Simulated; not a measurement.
# The vacancy V_S in CdS (F-43m) at charge +1, part 2 of 2

How does the lattice of CdS (F-43m) respond to V_S at charge +1, and which states lie at the filling edge? The model is a cell of 54 host atoms with 1 S taken out.

Plane-wave PAW DFT, r2SCAN; relaxation and single points of a defect supercell at fixed charge in a uniform background.

So far: The starting structure; Geometry, r2SCAN.

### Step 3. Levels and charges at this geometry

Level of this step: plane-wave PAW DFT, r2SCAN; single point of a charged defect supercell on the structure relaxed with r2SCAN; PAW set soft_1.

Defect states can disperse in a cell of this size, so the energy is taken again at a 2×2×2 shifted mesh, on the relaxed structure. This run also reports how far each state near the gap is spread, and the spin density at the nuclei.

The sampling is now a 2×2×2 shifted mesh.

File qp1_M1.point/input.yaml:

```yaml
crystal:
  checkpoint: "../qp1_M1.relax.run"
  host: checkpoint
total_charge: 1
basis:
  ecutwfc: 500
  xc_grid: 2
hamiltonian:
  xc: r2scan
  pseudopotentials: { kind: paw, paw: { folder: soft_1 } }
kpoints:
  mp_grid: { grid: [2, 2, 2], shift: [0.5, 0.5, 0.5] }
magnetization:
  spin_polarized: true
  initial_magnetization: 1
  spin_locking: { lock_magnetization: hard }
scf:
  occupations: { method: fermi_dirac, width: 0.01 }
  max_iter: 80
output:
  forces: true
  eigenvalues: true
  charged_corrections:
    epsilon: 6.49
    static_epsilon: 10.34
    defect_position: [0.25, 0.583333, 0.583333]
  eigenstates: { localisation: true }
  populations: true
  efg: {}
checkpoint:
  read: "../qp1_M1.relax.run"
  write: "../qp1_M1.point.run"
  compress: false
  write_wavefunctions: false
  write_every: 100000
```

Run with:

```bash
dft run input.yaml --threads 6 --pin off --max-ram 37683MiB --backend cuda --events-out ev --progress --plain --runs-dir out
```

Numbers of over 12 decimals in the logs are rounded to 6 here.

The log of the run:

```text
[...]
crystal.checkpoint: the structure is that of <dir>, a `relax` run, at its step 5: its result, under r2scan at a charge of 1 e; 53 atoms read, 0 with a starting moment; crystal.structure_sha256 for this input is
Cd: output.efg is read without spin–orbit coupling, which moves field gradients at and beside such atoms by some per cent and up to a factor of two; PAW files take it under magnetization.noncollinear and magnetization.spin_orbit
[...]
concurrent solve slots: 4 of 6 are kept, ahead of what memory takes: no pass of the eigensolver takes more rounds on 4
[...]
GPU FFT provider: cuFFT
GPU libraries: cuBLAS 13.8.2, cuFFT 12.4.0, cuSOLVER 12.3.4
Crystal: 53 atoms, lattice volume = 1371.338 Å³
Basis set: ecut = 500 eV, 34717 PW (Γ), exchange–correlation on 192×192×192 points (8 copies of the dense FFT grid, shifted against one another)
Bands: 418, of which v1, the nominal top of the filled ones, is band 348 counted from 1 (347 counted from 0)
Symmetry: 1 space group operations
[...]
k-points: 4 of 8 (time reversal used)
[...]
Stability of the state it starts from, as read at its close in the collinear treatment: not read, because the mixer in use, unlike msr1, does not test its closes by its own steps (another_mixer); its run was given moments
Starting moments: Σ|m| = 1 μB on 53 of 53 sites; this step starts from the density that it was given
[...]
GPU buffer pool allocated for 884736 grid points (all kernels)
[...]
SCF iter  11: F=-246841.070933 eV  HF=-246841.070933 eV  |F-HF|=4.36e-8  |Δ(HF+E_count)|=   2.14e-7  Δρ=9.49e-7 (↑9.49e-7 ↓9.40e-7)  dr2=4.89e-8  dr2_τ=6.40e-10  dr2_m=6.29e-10  M=1.000 μB ∫|m|=1.060 μB  ethr=1.44e-11  ⟨swp⟩=13.9  Hψ=15051  notcnv=0
SCF 1 converged in 11 iterations: F = -246841.070933 eV  dr2 = 4.89e-8
[...]
this state was not tested for a lower state beside it, because the mixer in use, unlike msr1, does not test its closes by its own steps (another_mixer; see scf.mixing.algorithm and scf.lower_state_search)
SCF converged after 11 iterations
Magnetization: 1.0000 μB (348.0000 up, 347.0000 down)
Absolute magnetization: 1.0717 μB (∫|ρ↑−ρ↓|, with the PAW one-centre terms)
[...]
Per-site moments (μB) at R_I (Å): [(2.192895166113268e-5, 1.044496), (0.00226157, 1.041755), (-1.0844740756084628e-5, 1.039191), [... 50 left out ...]
Free energy (F): -246841.070933 eV
[...]
Internal energy: -246841.070933 eV  (E = F + TS)
E sigma→0 (E₀):  -246841.070933 eV
Fermi energy:    7.597546 (↑ 7.974563, ↓ 6.887000) eV
[...]
--- Forces (eV/Å), atoms counted from 1 ---
  atom   1  Cd     0.02822329     0.03426253     0.02810004
  atom   2  S     -0.03477419    -0.03839591    -0.02650583
  [... 1 atom left out ...]
  atom   4  S     -0.04275942    -0.03831017    -0.03731372
  [... 1 atom left out ...]
  atom   6  S      0.01037409    -0.01085834    -0.04707143
  [... 9 atoms left out ...]
  atom  16  Cd    -0.03535085     0.04587867     0.04754691
  [... 4 atoms left out ...]
  atom  21  S     -0.05200939    -0.00246350     0.01739723
  [... 6 atoms left out ...]
  atom  28  Cd     0.05167155    -0.03401287     0.04729392
  [... 3 atoms left out ...]
  atom  32  Cd     0.04456772     0.05170438    -0.03227944
  [... 1 atom left out ...]
  atom  34  Cd    -0.04101604    -0.03766728    -0.04158277
  [... 10 atoms left out ...]
  atom  45  S     -0.03829978    -0.04056356    -0.03558102
  [... 1 atom left out ...]
  atom  47  S     -0.00867511     0.00823851    -0.04890142
  [... 3 atoms left out ...]
  atom  51  S     -0.01086785    -0.04939669     0.01492552
  [... 2 atoms left out ...]
  max |Σ_I F_I| component: 3.29e-3 eV/Å
--- PAW observables at the nuclei: V_zz in 10²¹ V/m², potentials from the cell's mean, atoms counted from 1 ---
  [... 6 lines on atoms farther from the defect left out ...]
  atom   4  S  V_zz =    +1.834215   η = 0.2320   by run symmetry: allowed
            electrostatic potential = -1632.677866 V   contact ρ = 19867.543760 e/Å³   contact ρ_s (e/Å³): all electrons +0.293169, valence +0.284325
  [... 2 lines on atoms farther from the defect left out ...]
  atom   6  S  V_zz =    +1.650853   η = 0.2046   by run symmetry: allowed
[...]
atom  16  Cd V_zz =   +18.961571   η = 0.0368   by run symmetry: allowed
[...]
atom  21  S  V_zz =    +1.678723   η = 0.1975   by run symmetry: allowed
[...]
atom  28  Cd V_zz =   +18.579053   η = 0.0387   by run symmetry: allowed
[...]
atom  32  Cd V_zz =   +18.952147   η = 0.0384   by run symmetry: allowed
[...]
atom  34  Cd V_zz =   +22.053023   η = 0.0011   by run symmetry: allowed
[...]
atom  45  S  V_zz =    +1.843660   η = 0.2518   by run symmetry: allowed
[...]
atom  47  S  V_zz =    +1.655190   η = 0.2072   by run symmetry: allowed
[...]
atom  51  S  V_zz =    +1.679573   η = 0.2069   by run symmetry: allowed
[...]
--- Charged-cell corrections in eV (Makov–Payne, q = +1.000 e, ε = 6.490 of the electrons, 10.340 with the ions) ---
[...]
E_corr1          = +0.288404  (monopole, q²α_M/2εL)
  F Makov-Payne    = n/a  (the rows are of the electrons' constant alone; dft place-levels tells what screens the charge)
[...]
--- Band table (eV; the first three rows and the last of 8) ---
[...]
[... further k-points left out ...]
--- Löwdin populations: 53 sites ---
  site symbol       q [e]    m [muB]
     0     Cd     18.6995     0.0001
     1      S      7.1003     0.0024
  [... 1 atom left out ...]
     3      S      7.0951     0.0228
  [... 1 atom left out ...]
     5      S      7.0950     0.0225
  [... 9 atoms left out ...]
    15     Cd     18.8190     0.1051
  [... 4 atoms left out ...]
    20      S      7.0951     0.0225
  [... 6 atoms left out ...]
    27     Cd     18.8225     0.1101
  [... 3 atoms left out ...]
    31     Cd     18.8189     0.1052
  [... 1 atom left out ...]
    33     Cd     18.7954     0.0696
  [... 10 atoms left out ...]
    44      S      7.0949     0.0221
  [... 1 atom left out ...]
    46      S      7.0947     0.0219
  [... 3 atoms left out ...]
    50      S      7.0949     0.0218
  [... 2 atoms left out ...]
  spilling = 0.007314 (of n_electrons = 695.000000)
```

Run time: 25 s. Hardware: 1 × NVIDIA H100 80GB HBM3 with 6 threads of AMD EPYC 7R13 (Zen 3), shared host; peak memory 3.9 GiB; 1.9 min of CPU time.

In the SCF lines HF is the Harris–Foulkes energy and dr2 the Hartree energy of the density residual, in eV; the loop may stop once dr2 is under the threshold and the program's other checks hold. Hψ counts applications of the Hamiltonian.

Under r2SCAN at a 2×2×2 shifted mesh the largest force component on this structure is 0.05 eV/Å.

From eigenstates.tsv, first k-point; energies on the run's zero. The participation number counts the atoms that a state is spread over, of 53; bands count from 0.

| spin | band | energy (eV) | occupation | participation | largest share on | share |
| --- | --- | --- | --- | --- | --- | --- |
| down | 341 | 5.613 | 1.00 | 33.9 | S21 | 0.04 |
| down | 342 | 5.651 | 1.00 | 32.6 | S37 | 0.06 |
| down | 343 | 5.760 | 1.00 | 35.9 | S35 | 0.04 |
| down | 344 | 5.761 | 1.00 | 35.9 | S31 | 0.04 |
| down | 345 | 6.090 | 1.00 | 32.8 | S49 | 0.05 |
| down | 346 | 6.091 | 1.00 | 32.7 | S41 | 0.05 |
| down | 347 | 7.677 | 0.00 | 18.7 | Cd28 | 0.11 |
| down | 348 | 8.621 | 0.00 | 34.7 | Cd28 | 0.07 |
| down | 349 | 9.237 | 0.00 | 22.1 | Cd34 | 0.17 |
| down | 350 | 9.533 | 0.00 | 15.8 | Cd32 | 0.17 |
| down | 351 | 9.534 | 0.00 | 15.9 | Cd28 | 0.20 |
| up | 342 | 5.639 | 1.00 | 31.4 | S35 | 0.06 |
| up | 343 | 5.750 | 1.00 | 35.9 | S35 | 0.04 |
| up | 344 | 5.752 | 1.00 | 35.9 | S31 | 0.04 |
| up | 345 | 6.082 | 1.00 | 32.4 | S19 | 0.05 |
| up | 346 | 6.083 | 1.00 | 32.4 | S41 | 0.05 |
| up | 347 | 7.175 | 1.00 | 11.6 | Cd28 | 0.15 |
| up | 348 | 8.431 | 0.00 | 47.0 | Cd34 | 0.04 |
| up | 349 | 9.160 | 0.00 | 17.1 | Cd34 | 0.20 |
| up | 350 | 9.386 | 0.00 | 11.3 | Cd28 | 0.25 |
| up | 351 | 9.388 | 0.00 | 11.3 | Cd16 | 0.20 |
| up | 352 | 9.630 | 0.00 | 40.3 | Cd34 | 0.07 |

Under r2SCAN at the first k-point of a 2×2×2 shifted mesh, the highest filled state is spin up, spread over 12 of 53 atoms, and the lowest empty one, 0.50 eV above it, is spin down, spread over 19 of 53 atoms.

Valence electrons by atom (Löwdin), nearest atoms first, with the excess over far atoms of the same element, which can also hold differences between inequivalent host sites (the log counts sites from 0):

| atom | distance from the centre (Å) | electrons | excess |
| --- | --- | --- | --- |
| Cd28 | 2.68 | 18.822 | 0.120 |
| Cd16 | 2.70 | 18.819 | 0.116 |
| Cd32 | 2.70 | 18.819 | 0.116 |
| Cd34 | 2.83 | 18.795 | 0.092 |
| S6 | 4.14 | 7.095 | -0.006 |
| S21 | 4.14 | 7.095 | -0.006 |
| S47 | 4.14 | 7.095 | -0.006 |
| S4 | 4.14 | 7.095 | -0.006 |

The atoms' spheres hold 0.30 of the 1 μB, none over 0.03 μB.

Isotropic hyperfine couplings from the contact spin densities (Fermi contact term with core polarisation, no dipolar part), the largest:

| atom | isotope | distance from the centre (Å) | contact spin density (e/Å³) | A (MHz) |
| --- | --- | --- | --- | --- |
| Cd28 | 111Cd | 2.68 | 4.31 | -607.6 |
| Cd32 | 111Cd | 2.70 | 4.04 | -569.5 |
| Cd16 | 111Cd | 2.70 | 4.03 | -568.7 |
| Cd34 | 111Cd | 2.83 | 2.28 | -322.3 |
| Cd22 | 111Cd | 6.39 | 0.604 | -85.2 |
| Cd52 | 111Cd | 6.40 | 0.595 | -83.9 |
| Cd30 | 111Cd | 6.41 | 0.594 | -83.8 |
| Cd40 | 111Cd | 6.40 | 0.558 | -78.7 |
| Cd18 | 111Cd | 6.40 | 0.558 | -78.7 |
| Cd48 | 111Cd | 6.40 | 0.551 | -77.7 |

From the caveats of place-levels on the r2SCAN run of this state at a 2×2×2 shifted mesh, each cut to its opening words:

- charge +1 (1 μB): its alignment with the host at atomic sites is doubtful: the mean over the far sites moves by -0.0629 eV from their farther parts to their nearer, more than [...]
- charge +1 (1 μB): flagged: stability check not made

### Step 4. What came out

```yaml
charge: +1
total_moment: 1.00 μB, locked in the input
energy_gained_in_the_first_finished_relaxation_of_this_state_as_set_up: 0.62 eV, from the randomly displaced start
largest_displacement_from_the_ideal_sites: 0.28 Å
atoms_nearest_to_the_centre: Cd 2.68, Cd 2.70, Cd 2.70, Cd 2.83, S 4.14, S 4.14, S 4.14, S 4.14, S 4.15, S 4.15, S 4.15, S 4.15, S 4.15, S 4.16 Å
highest_filled_state_at_the_first_k_point: spin up, spread over 12 of 53 atoms
lowest_empty_state_at_the_first_k_point: 0.50 eV above it, spin down, spread over 19 of 53 atoms
largest_contact_hyperfine_coupling: -608 MHz (111Cd, Cd28)
```

**Reading.** At charge +1 the cell relaxes by 0.62 eV from its start (a figure that depends in part on that start) in its first finished relaxation; after the last one (r2SCAN) atoms stand up to 0.28 Å from the ideal sites; at the first k-point the highest filled state is spread over 12 of 53 atoms and the lowest empty one lies 0.50 eV above it. place-levels (r2SCAN) holds charge +1 at 1 μB, and puts (+2/+1) at 1.48 eV (no change of the lowest state) and (+1/0) at 0.66 eV (no change of the lowest state) above the valence top, with a gap of 1.54 eV. The energy fell by 0.618 eV from the randomly displaced start; against the sites as typed, Cd34 ends farthest off, by 0.28 Å, once the mean shift is taken out. Against a neutral run at the same places, place-levels reads the difference in charge as narrow (1.29 Å where it is widest against the cell, wide from 1.76 Å); the carrier so read can be that of either run. Limits: r2SCAN makes the gap too small and tends to spread out bound carriers; spin–orbit coupling, which can matter with heavy atoms, is left out.

[Logs are printed without paths, hosts, clocks, repeated set-up lines and the standing remarks that a program may print on its own settings, such as how far it seeks lower states.]

[Hosts, paths, dates, database ids (printed as entryN), source tags and the programs' standing remarks are cut or masked in the printed files.]

[A defect's name tells the site on which it was built; relaxed atoms can leave that site.]

[For some hosts the program warned that the k-mesh of the response run may be too coarse for force constants and the static dielectric constant; such warnings are not shown here.]
